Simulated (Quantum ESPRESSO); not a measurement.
# Collinear magnetic orders of NaFeO2 with Quantum ESPRESSO

Wanted: the moments of NaFeO2 and the energy of each order that was tried.

Program: Quantum ESPRESSO 7.5. Level of theory: PBE with U = 4.5 eV on Fe d (ortho-atomic projectors); plane waves with GBRV 1.5 PBE potentials, no spin-orbit coupling. Results are calculated unless marked as measured.

**1. The structure**

Symmetry: R-3m, No. 166, trigonal system. The conventional cell has a = 3.018 Å, b = 3.018 Å, c = 16.011 Å, α = 90.00°, β = 90.00°, γ = 120.00°. Nearest to Na lie 6 O at 2.35 Å. Nearest to Fe lie 6 O at 2.06 Å. Nearest to O lie 3 Fe at 2.06 Å and 3 Na at 2.35 Å. Farther neighbours and most contacts between anions are not listed.

The cell comes from Materials Project 2023-11-01, a database of computed structures, and need not be the stable phase.

**2. Run 1, typed as ferro +**

The signs are those of the starting moments on the seeded atoms, the atoms that are given a moment.

pw.in

```
&CONTROL
  calculation = 'scf'
  prefix = 'pwscf'
  outdir = './tmp'
  pseudo_dir = './pseudo'
  disk_io = 'nowf'
/
&SYSTEM
  ibrav = 0
  celldm(1) = 8
  nat = 4
  ntyp = 3
  ecutwfc = 40
  ecutrho = 280
  nbnd = 29
  occupations = 'smearing'
  smearing = 'fd'
  degauss = 0.00367493
  nspin = 2
  starting_magnetization(1) = 0
  starting_magnetization(2) = 0.25
  starting_magnetization(3) = 0
/
&ELECTRONS
  conv_thr = 8d-09
  electron_maxstep = 150
  mixing_beta = 0.3
/
ATOMIC_SPECIES
Na     22.9898 na_pbe_v1.5.uspp.F.UPF
Fe     55.8450 fe_pbe_v1.5.uspp.F.UPF
O      15.9990 o_pbe_v1.2.uspp.F.UPF
CELL_PARAMETERS alat
   0.3564502976293    0.2057966752795    1.2606964659090
  -0.3564502976293    0.2057966752795    1.2606964659090
   0.0000000000000   -0.4115933505589    1.2606964659090
ATOMIC_POSITIONS crystal
Na      0.0000000000    0.0000000000    0.0000000000
Fe      0.5000000000    0.5000000000    0.5000000000
O       0.7651388400    0.7651388400    0.7651388400
O       0.2348611600    0.2348611600    0.2348611600
K_POINTS automatic
10 10 10 0 0 0
HUBBARD {ortho-atomic}
U Fe-3d 4.5000
```

On the command line:

```sh
> OMP_NUM_THREADS=1 mpirun -n 4 pw.x -nk 4 -in pw.in > pw.out
```

The log of the run:

```text
Program PWSCF v.7.5 starts

     Message from routine setup:
     using ibrav=0 with symmetry is DISCOURAGED, use correct ibrav instead

     K-points division:     npool     =       4
     Subspace diagonalization in iterative solution of the eigenvalue problem:

     G-vector sticks info
     --------------------
     sticks:   dense  smooth     PW     G-vecs:    dense   smooth      PW
     Sum        1305     747    255                22505     9743    2005

     Using Slab Decomposition

     bravais-lattice index     =            0
     lattice parameter (alat)  =       8.0000  a.u.
     unit-cell volume          =     284.0986 (a.u.)^3
     number of atoms/cell      =            4
     number of atomic types    =            3
     number of electrons       =        37.00
     number of Kohn-Sham states=           29
     kinetic-energy cutoff     =      40.0000  Ry
     charge density cutoff     =     280.0000  Ry
     scf convergence threshold =      8.0E-09
     mixing beta               =       0.3000
     number of iterations used =            8  plain     mixing
     Exchange-correlation= SLA  PW   PBE  PBE
                           (   1   4   3   4   0   0   0)
     Hubbard projectors: ortho-atomic
     Hubbard parameters of DFT+U (Dudarev formulation) in eV:
     U(Fe-3d) =  4.5000

     Internal variables: lda_plus_u =T, lda_plus_u_kind = 0

     Internal variables: orbital_resolved =F, hub_pot_fix =F, apply_U = F

     celldm(1)=   8.000000  celldm(2)=   0.000000  celldm(3)=   0.000000
     celldm(4)=   0.000000  celldm(5)=   0.000000  celldm(6)=   0.000000

     crystal axes: (cart. coord. in units of alat)
               a(1) = (   0.356450   0.205797   1.260696 )
               a(2) = (  -0.356450   0.205797   1.260696 )
               a(3) = (   0.000000  -0.411593   1.260696 )

     reciprocal axes: (cart. coord. in units 2 pi/alat)
               b(1) = (  1.402720  0.809861  0.264404 )
               b(2) = ( -1.402720  0.809861  0.264404 )
               b(3) = (  0.000000 -1.619722  0.264404 )

     PseudoPot. # 1 for Na read from file:
     na_pbe_v1.5.uspp.F.UPF
     Pseudo is Ultrasoft, Zval =  9.0
     Generated by new atomic code, or converted to UPF format
     Using radial grid of  819 points,  5 beta functions with:
                l(1) =   0
                l(2) =   0
                l(3) =   1
                l(4) =   1
                l(5) =   2
     Q(r) pseudized with  8 coefficients,  rinner =    1.250   1.250   1.250
                                                       1.250   1.250

     PseudoPot. # 2 for Fe read from file:
     fe_pbe_v1.5.uspp.F.UPF
     Pseudo is Ultrasoft + core correction, Zval = 16.0
     Generated by new atomic code, or converted to UPF format
     Using radial grid of  861 points,  6 beta functions with:
                l(1) =   0
                l(2) =   0
                l(3) =   1
                l(4) =   1
                l(5) =   2
                l(6) =   2
     Q(r) pseudized with  8 coefficients,  rinner =    1.000   1.000   1.000
                                                       1.000   1.000

     PseudoPot. # 3 for O  read from file:
     o_pbe_v1.2.uspp.F.UPF
     Pseudo is Ultrasoft + core correction, Zval =  6.0
     Generated by new atomic code, or converted to UPF format
     Using radial grid of  737 points,  5 beta functions with:
                l(1) =   0
                l(2) =   0
                l(3) =   1
                l(4) =   1
                l(5) =   2
     Q(r) pseudized with  8 coefficients,  rinner =    0.900   0.900   0.900
                                                       0.900   0.900

     atomic species   valence    mass     pseudopotential
     Na                9.00    22.98980     Na( 1.00)
     Fe               16.00    55.84500     Fe( 1.00)
     O                 6.00    15.99900     O ( 1.00)

     Starting magnetic structure
     atomic species   magnetization
     Na              0.000
     Fe              0.250
     O               0.000

     12 Sym. Ops., with inversion, found

   Cartesian axes

     site n.     atom                  positions (alat units)
         1        Na     tau(   1) = (   0.0000000   0.0000000   0.0000000  )
         2        Fe     tau(   2) = (   0.0000000   0.0000000   1.8910447  )
         3        O      tau(   3) = (   0.0000000   0.0000000   2.8938235  )
         4        O      tau(   4) = (  -0.0000000   0.0000000   0.8882659  )

     number of k points=   116  Fermi-Dirac smearing, width (Ry)=  0.0037

     Number of k-points >= 100: set verbosity='high' to print them.

     Dense  grid:    22505 G-vectors     FFT dimensions: (  60,  60,  60)

     Smooth grid:     9743 G-vectors     FFT dimensions: (  45,  45,  45)

     Check: negative core charge=   -0.000029
     Generating pointlists ...
     new r_m :   0.2290 (alat units)  1.8318 (a.u.) for type    1
     new r_m :   0.2004 (alat units)  1.6029 (a.u.) for type    2
     new r_m :   0.2004 (alat units)  1.6029 (a.u.) for type    3

     Initial potential from superposition of free atoms

     starting charge      35.9937, renormalised to      37.0000

     STARTING HUBBARD OCCUPATIONS:

     =================== HUBBARD OCCUPATIONS ===================
     ------------------------ ATOM    2 ------------------------
     Tr[ns(  2)] (up, down, total) =   5.00000  0.00000  5.00000
     Atomic magnetic moment for atom   2 =   5.00000
     [... lines left out ...]
     Number of occupied Hubbard levels =    5.0000

     Atomic wfc used for Hubbard projectors are orthogonalized

     Starting wfcs are   26 randomized atomic wfcs +    3 random wfcs

     Self-consistent Calculation

     iteration #  1     ecut=    40.00 Ry     beta= 0.30
     Davidson diagonalization with overlap
     ethr =  1.00E-02,  avg # of iterations =  5.0

     =================== HUBBARD OCCUPATIONS ===================
     ------------------------ ATOM    2 ------------------------
     Tr[ns(  2)] (up, down, total) =   4.96570  0.32741  5.29311
     Atomic magnetic moment for atom   2 =   4.63828
     [... lines left out ...]
     Number of occupied Hubbard levels =    5.2931

     total energy              =    -410.12715882 Ry
     estimated scf accuracy    <       0.97214021 Ry

     total magnetization       =     5.00 Bohr mag/cell
     absolute magnetization    =     5.00 Bohr mag/cell

     iteration #  2     ecut=    40.00 Ry     beta= 0.30
     Davidson diagonalization with overlap
     ethr =  2.63E-03,  avg # of iterations =  1.7

     total energy              =    -410.27013307 Ry
     estimated scf accuracy    <       0.17246054 Ry

     total magnetization       =     5.00 Bohr mag/cell
     absolute magnetization    =     5.00 Bohr mag/cell

     iteration #  3     ecut=    40.00 Ry     beta= 0.30
     Davidson diagonalization with overlap
     ethr =  4.66E-04,  avg # of iterations =  1.8

     total energy              =    -410.28676856 Ry
     estimated scf accuracy    <       0.04196044 Ry

     total magnetization       =     5.00 Bohr mag/cell
     absolute magnetization    =     5.00 Bohr mag/cell

     [... further iterations left out ...]

     iteration #  9     ecut=    40.00 Ry     beta= 0.30
     Davidson diagonalization with overlap
     ethr =  4.53E-08,  avg # of iterations =  2.0

     total energy              =    -410.29544362 Ry
     estimated scf accuracy    <       0.00000192 Ry

     total magnetization       =     5.00 Bohr mag/cell
     absolute magnetization    =     5.00 Bohr mag/cell

     iteration # 10     ecut=    40.00 Ry     beta= 0.30
     Davidson diagonalization with overlap
     ethr =  5.20E-09,  avg # of iterations =  1.8

     total energy              =    -410.29544418 Ry
     estimated scf accuracy    <       0.00000026 Ry

     total magnetization       =     5.00 Bohr mag/cell
     absolute magnetization    =     5.00 Bohr mag/cell

     iteration # 11     ecut=    40.00 Ry     beta= 0.30
     Davidson diagonalization with overlap
     ethr =  7.11E-10,  avg # of iterations =  2.0

     total energy              =    -410.29544429 Ry
     estimated scf accuracy    <       0.00000002 Ry

     total magnetization       =     5.00 Bohr mag/cell
     absolute magnetization    =     5.00 Bohr mag/cell

     iteration # 12     ecut=    40.00 Ry     beta= 0.30
     Davidson diagonalization with overlap
     ethr =  6.04E-11,  avg # of iterations =  2.0

     Magnetic moment per site  (integrated on atomic sphere of radius R)
     atom   1 (R=0.229)  charge=  8.0038  magn=  0.0075
     atom   2 (R=0.200)  charge= 13.1188  magn=  4.0098
     atom   3 (R=0.200)  charge=  5.6392  magn=  0.3084
     atom   4 (R=0.200)  charge=  5.6392  magn=  0.3084

     End of self-consistent calculation

     =================== HUBBARD OCCUPATIONS ===================
     ------------------------ ATOM    2 ------------------------
     Tr[ns(  2)] (up, down, total) =   4.98592  0.71877  5.70469
     Atomic magnetic moment for atom   2 =   4.26715
     [... lines left out ...]
     Number of occupied Hubbard levels =    5.7047

     Number of k-points >= 100: set verbosity='high' to print the bands.

     the Fermi energy is     9.6526 ev

!    total energy              =    -410.29544436 Ry
     estimated scf accuracy    <          1.6E-09 Ry
     smearing contrib. (-TS)   =      -0.00000000 Ry
     internal energy E=F+TS    =    -410.29544436 Ry

     The total energy is F=E-TS. E is the sum of the following terms:
     one-electron contribution =    -242.10016935 Ry
     hartree contribution      =     137.70219716 Ry
     xc contribution           =     -58.41364913 Ry
     ewald contribution        =    -247.58007130 Ry
     Hubbard energy            =       0.09624826 Ry

     total magnetization       =     5.00 Bohr mag/cell
     absolute magnetization    =     5.00 Bohr mag/cell

     convergence has been achieved in  12 iterations

=------------------------------------------------------------------------------=
   JOB DONE.
=------------------------------------------------------------------------------=
```

Run time: 70 s. Hardware: 4 MPI ranks of Intel Xeon 6975P-C (Granite Rapids), shared host; peak memory 0.55 GiB.

Spin moment in the atom's sphere by atom:

```csv
atom,spin moment in the atom's sphere (μB)
Na1,0.01
Fe2,4.01
O3,0.31
O4,0.31
```

This step gave:

* smearing term TS: 2.19e-9 eV
* magnetization: 5 μB
* absolute magnetization: 5.004 μB
* final state: ferromagnetic

[end of part 1 of 3]

[Logs and program files are shortened in this print: banners, set-up blocks, solver, clock and traceback lines can be left out without a mark of their own.]

[Logs are printed without paths, hosts, clocks, repeated set-up lines and the standing remarks that a program may print on its own settings, such as how far it seeks lower states.]

[Hosts, paths, dates, database ids (printed as entryN), source tags and the programs' standing remarks are cut or masked in the printed files.]

[Where a cell is said to come from a database of computed structures, the database is the Materials Project.]
